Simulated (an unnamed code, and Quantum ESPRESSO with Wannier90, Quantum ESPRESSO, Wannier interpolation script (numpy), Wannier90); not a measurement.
## Do two codes agree on the Hall response of Fe?

The same cell of Fe goes through two programs. Which numbers are robust?

Calculated with the unnamed code, and Quantum ESPRESSO with Wannier90; PBE, plane waves, spinors with spin–orbit coupling; Wannier interpolation.

**What experiment says.** Anomalous Hall conductivity: 1032 S/cm (counted along the magnetisation); bulk iron, as quoted in X. Wang, D. Vanderbilt, J. R. Yates and I. Souza, arXiv:0708.0858 (2007), Table II.

This is a report of a sequence of runs, with most program output left out.

**1. Starting point**

Symmetry: Im-3m, No. 229, cubic system. Conventional cell: a = 2.840 Å, b = 2.840 Å, c = 2.840 Å, α = 90.00°, β = 90.00°, γ = 90.00°. Nearest to Fe lie 8 Fe at 2.46 Å.

The cell is taken from the Crystallography Open Database. 

**2. The state with spin–orbit coupling, the unnamed code**

Without spin–orbit coupling the anomalous Hall conductivity of a collinear magnet vanishes, so the run uses two-component states. It also sets the energy scale for the windows of the Wannier step. With the coupling on, the direction of the moments lowers the symmetry and decides which components may be finite. A path through the zone is solved too, as a test for the model.

Starting order: parallel moments, majority spin along (0.71, 0.71, 0.00).

input.yaml reads:

```yaml
crystal:
  lattice:
    - [-1.4201633333, 1.4201633333, 1.4201633333]
    - [1.4201633333, -1.4201633333, 1.4201633333]
    - [1.4201633333, 1.4201633333, -1.4201633333]
  atoms:
    - { symbol: Fe, position: [0.0, 0.0, 0.0], spin: 2.8, spin_axis: [0.70710678, 0.70710678, 0.0] }
kpoints:
  mp_grid: { grid: [10, 10, 10] }
  band_path:
    path:
      - [0.0, 0.0, 0.0]
      - [0.5, -0.5, 0.5]
      - [0.0, 0.0, 0.5]
      - [0.0, 0.0, 0.0]
      - [0.25, 0.25, 0.25]
      - [0.5, -0.5, 0.5]
    npoints: 15
scf:
  occupations: { method: fermi_dirac, width: 0.05 }
  n_extra_bands: 12
  max_iter: 120
hamiltonian:
  xc: pbe
  pseudopotentials: { kind: nc_fr }
magnetization:
  noncollinear: true
  spin_orbit: true
basis:
  ecutwfc: 980.0
output:
  write_bands: true
  eigenvalues: true
checkpoint:
  write: ck
```

On the command line:

```console
> dft run input.yaml --threads 4 --pin off --max-ram 8192MiB --backend cpu --events-out ev --progress --plain --runs-dir out
```

It took 34 s on 4 threads of Arm Neoverse N1, shared host; peak memory 0.51 GiB.

This step gave:

- Fermi energy: 18.33 eV
- magnetization: 2.173 μB

The run ends ferromagnetic, in the typed pattern.

The cutoff lies under the one recommended for these potentials, to save time; total energies need not be converged at it.

**3. Overlaps and projections**

The dense sums are done on a tight-binding model made from this coarse mesh. The frozen window covers the Fermi energy, where the model has to be best; the outer window reaches high to give the trial orbitals states to project on.

Trial orbitals: Fe 4s, Fe 4p and Fe 3d (18 spinor functions). The windows are counted from the Fermi energy of the run before: outer to 48.0 eV above it, frozen to 3.0 eV.

input.yaml, the sections that differ from step 2:

```yaml
kpoints:
  mp_grid: { grid: [10, 10, 10] }
checkpoint:
  read: ck
  post_process_only: true
output:
  wannier:
    kmesh: [7, 7, 7]
    projections:
      - { species: Fe, l: s, shell: 4 }
      - { species: Fe, l: p, shell: 4 }
      - { species: Fe, l: d, shell: 3 }
    seedname: w
    disentanglement:
      window: [9.82, 66.33]
      frozen_window: [9.82, 21.33]
      conv_tol: 1.0e-07
      mix: 1.0
    minimise: true
    conv_tol: 1.0e-05
    max_iter: 1500
    write_tb: true
    ahc: { kmesh: [21, 21, 21], sigma_tolerance_s_per_cm: 25.0 }
# crystal, scf, hamiltonian, magnetization, basis: as in step 2
```

Elapsed: 94 s, on 4 threads; peak memory 1.1 GiB.

This step gave:

```yaml
gauge_invariant_spread: 10.40 Å²
total_spread: 12.84 Å²
line_searches_of_the_spread: 34
subspace_iterations: 41
mean_miss_of_frozen_states_between_mesh_points: 0.004581 eV
```

The run warns that some states missed the solver's threshold; the test on the path below shows whether that reached the model.

**4. Interpolation on dense meshes**

The Berry curvature peaks sharply where spin–orbit coupling splits states near the Fermi energy, so the sum is repeated on finer meshes, and a temperature smooths the occupation step.

A script picks the subspace from the projections, lowers the spread by a short descent, and takes spin and orbital operators from the orthonormalised projections. Pairs of states closer than 0.02 eV are damped in the spin and orbital sums (the key broadening serves the optics alone). Meshes are rounded to multiples of the Wannier mesh, and the results are averaged over the point group, which imposes its zeros and equalities. The tops of the windows are set anew from the energies on the Wannier mesh. The key l_leaves_out drops the listed p shells from the orbital operator. Vectors are given as (σ_yz, σ_zx, σ_xy). The axis is that of the majority spin, which the programs print as a positive magnetization (up less down electrons); the magnetic moment of electrons points against their spin, so papers that count along it give the other sign.

berry.in reads:

```
seed = w
model = projections
fermi_energy = 18.33123
temperature = 300
threads = 4
electrons = 8
moments = 1.533 1.533 -0.000
meshes = 42 42 42  84 84 84  126 126 126
reduce_mesh = true
outer_window = 9.82 64.54
frozen_window = 9.82 21.33
subspace_iterations = 15
spread_steps = 150
start = atomic
l_leaves_out = 2  # p shells of the metals
broadening = 0.2
plane = -0.5 -0.5 -0.0  1 0 0  0 1 0
plane_points = 61
node_window = 0.2
node_mesh = 14
tight_binding_limit = true
bands_file = bands.tsv
path = 0 0 0  0.5 -0.5 0.5  0 -0 0.5  0 0 0  0.25 0.25 0.25  0.5 -0.5 0.5
check_window = 1.5
```

On the command line:

```console
> python berry.py berry.in
```

Run time: 3 min. Hardware: 4 threads; peak memory 0.63 GiB; 11 min of CPU time.

The model follows the run's bands within 1.5 eV of the Fermi energy to 6.0 meV r.m.s. and 25 meV at worst, inside the 50 and 400 meV that were set as limits.

On the meshes from coarse to fine the Hall conductivity along the spin axis at 300 K reads -785, -809 and -821 S/cm. The last step changes it by about 1 %, so at the Fermi energy the sum has settled for this model.

T = 300 K, mesh [126, 126, 126]. Table of anomalous Hall conductivity, yz = zx by shift of the Fermi energy, zero at the neutral filling:

shift of the Fermi energy (eV), anomalous Hall conductivity, yz = zx (S/cm) and a bar from the least value:
```
    -1.50        468 ##############################
    -1.35        -81 ###############
    -1.20       -350 ########
    -1.05       -309 #########
    -0.95       -626 
    -0.80        223 #######################
    -0.65        260 ########################
    -0.50       -121 ##############
    -0.35       -393 ######
    -0.20       -471 ####
    -0.05       -531 ###
     0.00       -581 #
     0.05       -572 #
     0.20       -504 ###
     0.35       -439 #####
     0.50       -304 #########
     0.65       -283 #########
     0.80       -272 ##########
     0.95       -254 ##########
     1.05       -252 ##########
     1.20       -264 ##########
     1.35       -285 #########
     1.50       -325 ########
```

**5. The state with spin–orbit coupling, Quantum ESPRESSO**

The second program starts from the same cell and the same pattern of moments (typed as fractions of the valence charge, somewhat larger).

Starting order: parallel moments, majority spin along (0.71, 0.71, 0.00).

scf.in reads:

```
&control
  calculation = 'scf', prefix = 'w', outdir = './tmp', pseudo_dir = './pseudo'
/
&system
  ibrav = 0, nat = 1, ntyp = 1
  ecutwfc = 77
  occupations = 'smearing', smearing = 'fd', degauss = 0.003675
  nbnd = 29
  noncolin = .true., lspinorb = .true.
  starting_magnetization(1) = 0.263, angle1(1) = 90.0000, angle2(1) = 45.0000
/
&electrons
  conv_thr = 1e-09, mixing_beta = 0.4, mixing_mode = 'plain', electron_maxstep = 100
/
CELL_PARAMETERS angstrom
 -1.42016333 1.42016333 1.42016333
 1.42016333 -1.42016333 1.42016333
 1.42016333 1.42016333 -1.42016333
ATOMIC_SPECIES
 Fe 1.0 Fe.upf
ATOMIC_POSITIONS crystal
 Fe 0.00000000 0.00000000 0.00000000
K_POINTS automatic
 10 10 10 0 0 0
```

On the command line:

```console
> OMP_NUM_THREADS=1 mpirun -n 4 pw.x -nk 4 -in scf.in > scf.out
```

Hardware: 4 MPI ranks.

Read from the output:

| Quantity | Value |
| --- | --- |
| Fermi energy | 18.34 eV |
| magnetization | 1.53, 1.53, 0 μB |
| absolute magnetization | 2.33 μB |

The run ends ferromagnetic, in the typed pattern.

**6. Non-self-consistent run**

This interface needs every point of a uniform mesh, without symmetry, and many empty states for the outer window.

nscf.in reads:

```
&control
  calculation = 'nscf', prefix = 'w', outdir = './tmp', pseudo_dir = './pseudo', verbosity = 'low'
/
&system
  ibrav = 0, nat = 1, ntyp = 1
  ecutwfc = 77
  occupations = 'smearing', smearing = 'fd', degauss = 0.003675
  nbnd = 46
  noncolin = .true., lspinorb = .true.
  starting_magnetization(1) = 0.263, angle1(1) = 90.0000, angle2(1) = 45.0000
  nosym = .true., noinv = .true.
/
&electrons
  conv_thr = 1e-09, mixing_beta = 0.4, mixing_mode = 'plain', electron_maxstep = 100, diago_full_acc = .true.
/
CELL_PARAMETERS angstrom
 -1.42016333 1.42016333 1.42016333
 1.42016333 -1.42016333 1.42016333
 1.42016333 1.42016333 -1.42016333
ATOMIC_SPECIES
 Fe 1.0 Fe.upf
ATOMIC_POSITIONS crystal
 Fe 0.00000000 0.00000000 0.00000000
K_POINTS crystal
343
 0.0000000000 0.0000000000 0.0000000000 0.00291545
 0.0000000000 0.0000000000 0.1428571429 0.00291545
 0.0000000000 0.0000000000 0.2857142857 0.00291545
 ... (the rest of the uniform mesh)
```

On the command line:

```console
> OMP_NUM_THREADS=1 mpirun -n 4 pw.x -nk 4 -in nscf.in > nscf.out
```

**7. Overlaps, projections and spin matrices**

Overlaps between neighbouring points give spreads and the position operator; the spin matrices serve the spin current.

pw2wan.in reads:

```
&inputpp
  outdir = './tmp', prefix = 'w', seedname = 'w'
  write_mmn = .true., write_amn = .true., write_spn = .true., spn_formatted = .true., write_uHu = .true.
/
```

On the command line:

```console
> OMP_NUM_THREADS=1 mpirun -n 4 pw2wannier90.x -in pw2wan.in > pw2wannier90.out
```

**8. Wannier90**

Wannier90 first disentangles the subspace, then fixes the gauge.

w.win reads:

```
num_wann = 18
num_bands = 38
exclude_bands = 1-8
dis_win_max = 70.02
dis_froz_max = 21.34
dis_num_iter = 200
dis_conv_tol = 1e-7
dis_mix_ratio = 0.8
num_iter = 200
conv_tol = 1e-6
conv_window = 4
num_print_cycles = 50
guiding_centres = true
spinors = true
spn_formatted = true
write_u_matrices = true
begin projections
f=0.000000,0.000000,0.000000:s;p;d
end projections
begin unit_cell_cart
ang
 -1.42016333 1.42016333 1.42016333
 1.42016333 -1.42016333 1.42016333
 1.42016333 1.42016333 -1.42016333
end unit_cell_cart
begin atoms_frac
Fe 0.00000000 0.00000000 0.00000000
end atoms_frac
mp_grid = 7 7 7
begin kpoints
 0.0000000000 0.0000000000 0.0000000000
 0.0000000000 0.0000000000 0.1428571429
 0.0000000000 0.0000000000 0.2857142857
 ... (the rest of the uniform mesh)
end kpoints
```

On the command line:

```console
> OMP_NUM_THREADS=1 mpirun -n 4 wannier90.x w > wannier90.out
```

Numbers from this step:

* gauge-invariant spread: 9.916 Å²
* diagonal spread: 4.80e-6 Å²
* off-diagonal spread: 6.215 Å²
* total spread: 16.13 Å²

Interpolated by postw90 (geninterp) along a path through the zone, the model misses the run's bands near the Fermi energy by 6.8 meV r.m.s. (38 meV at most).

**9. Interpolation on dense meshes**

The same sums are made on Wannier90's model.

A script takes Wannier90's subspace and gauge as they are, with no iterations of its own, and reads the exact spin matrices. Pairs of states closer than 0.02 eV are damped in the spin and orbital sums (the key broadening serves the optics alone). Meshes are rounded to multiples of the Wannier mesh, and the results are averaged over the point group, which imposes its zeros and equalities. The key l_leaves_out drops the listed p shells from the orbital operator. Vectors are given as (σ_yz, σ_zx, σ_xy). The axis is that of the majority spin, which the programs print as a positive magnetization (up less down electrons); the magnetic moment of electrons points against their spin, so papers that count along it give the other sign.

berry.in reads:

```
seed = w
model = wannier90
reduce_mesh = true
fermi_energy = 18.33786
temperature = 300
threads = 4
electrons = 8
moments = 1.585 1.585 0.000
meshes = 42 42 42  84 84 84  126 126 126
outer_window = 9.77 70.02
frozen_window = 9.77 21.34
l_leaves_out = 2  # p shells of the metals
broadening = 0.2
plane = -0.5 -0.0 -0.5  1 0 0  0 0 1
plane_points = 61
node_window = 0.2
node_mesh = 14
```

On the command line:

```console
> python berry.py berry.in
```

Run time: 2.7 min. Hardware: 4 threads; peak memory 0.5 GiB.

The model follows the run's bands within 1.5 eV of the Fermi energy to 6.8 meV r.m.s. and 38 meV at worst, inside the 50 and 400 meV that were set as limits.

On the meshes from coarse to fine the Hall conductivity along the spin axis at 300 K reads -833, -887 and -794 S/cm. The last step changes it by about 12 %, so the sum is not converged.

**10. Side by side**

Potentials: norm-conserving in the unnamed code, norm-conserving in Quantum ESPRESSO (the same PseudoDojo files). Cutoffs 980 and 1047.6 eV, self-consistent meshes 10×10×10 and 10×10×10, smearing 0.05 and 0.05 eV.

```tsv
quantity	unnamed code	Quantum ESPRESSO
Hall conductivity along the spin axis (S/cm)	-821	-794
miss along the path near the Fermi energy, r.m.s. (eV)	0.006037	0.0068
```

The runs together, line yz. Anomalous Hall conductivity, yz against shift of the Fermi energy, zero at the neutral filling:

```tsv
shift of the Fermi energy (eV)	unnamed code (S/cm)	Quantum ESPRESSO (S/cm)
-1.50	468	493
-1.40	199	165
-1.35	-80.6	-112
-1.25	-342	-332
-1.20	-350	-331
-1.10	-210	-190
-1.00	-646	-596
-0.95	-626	-636
-0.85	183	202
-0.75	216	242
-0.70	268	293
-0.60	122	121
-0.55	-14.6	-11.1
-0.45	-210	-218
-0.35	-393	-430
-0.30	-528	-547
-0.20	-471	-450
-0.10	-478	-472
-0.05	-531	-530
0.00	-581	-562
0.05	-572	-568
0.10	-538	-537
0.20	-504	-502
0.30	-566	-556
0.35	-439	-414
0.45	-314	-315
0.55	-297	-296
0.60	-291	-286
0.70	-279	-270
0.75	-279	-270
0.85	-265	-263
0.95	-254	-252
1.00	-251	-248
1.10	-255	-257
1.20	-264	-265
1.25	-268	-267
1.35	-285	-282
1.40	-295	-296
1.50	-325	-320
```

**11. What came out**

```json
{"Hall conductivity along the spin axis, the unnamed code": "-821 S/cm", "Hall conductivity along the spin axis, Quantum ESPRESSO": "-794 S/cm"}
```

What this shows: The Hall conductivities, -821 and -794, differ by 3.3 % of the larger, which lies inside the last mesh step of the sums (93), so no difference between the programs is shown. A shift of the Fermi energy by ±0.1 eV moves the largest component of the unnamed-code model between -581 and -478 S/cm. Leaving out the off-diagonal position elements (the tight-binding limit) moves the Hall vector by 0.56 %. In doubt for Quantum ESPRESSO: the Hall value (not converged in the mesh). Over the scan the two curves (yz) lie furthest apart at a shift of -1.00 eV (-646 against -596), which is 7.7 % of the larger curve's peak. Both models are summed by one script on like meshes, so this tests the states and the Wannier functions, not the sum. The spin operators differ too: projected for the unnamed code, exact for Quantum ESPRESSO. postw90, at 0 K, on coarse meshes and at the typed Fermi energy, gives a Hall vector of (-493, -493, -3) S/cm on 35×35×35; sums at 0 K on such meshes scatter, so these are rough checks. The self-consistent runs give net moments of 2.17 and 2.16 μB a cell. No headline spin Hall value is taken, since the listed components don't have their spin along these moments. Only the intrinsic part is computed; wherever there are carriers, scattering adds side-jump and skew parts of either sign. The typed magnetic state was kept.

Computed beside measured (counted along the magnetisation):

```tsv
run	computed (S/cm)	measured	ratio
unnamed code	821	1032	0.80
Quantum ESPRESSO	794	1032	0.77
```

**Verdict.** The last run gives 0.77 of the measured value, fair agreement. The cited paper computes 753 S/cm itself, close to the value here, so the miss is not peculiar to this run. The direction of the moments in the measurement isn't matched here. Measured values hold side-jump and skew-scattering parts, disorder and temperature, and differ between samples; the intrinsic part is sensitive to where the functional puts states near the Fermi energy.

[Logs and program files are shortened in this print: banners, set-up blocks, solver, clock and traceback lines can be left out without a mark of their own.]

[Logs are printed without paths, hosts, clocks, repeated set-up lines and the standing remarks that a program may print on its own settings, such as how far it seeks lower states.]

[Hosts, paths, dates, database ids (printed as entryN), source tags and the programs' standing remarks are cut or masked in the printed files.]

[Where a cell is said to come from a database of computed structures, the database is the Materials Project.]

[Lattice constants of own cells that a recipe calls measured were typed without a cited source.]

[This study's Quantum ESPRESSO runs used version 7.5.]
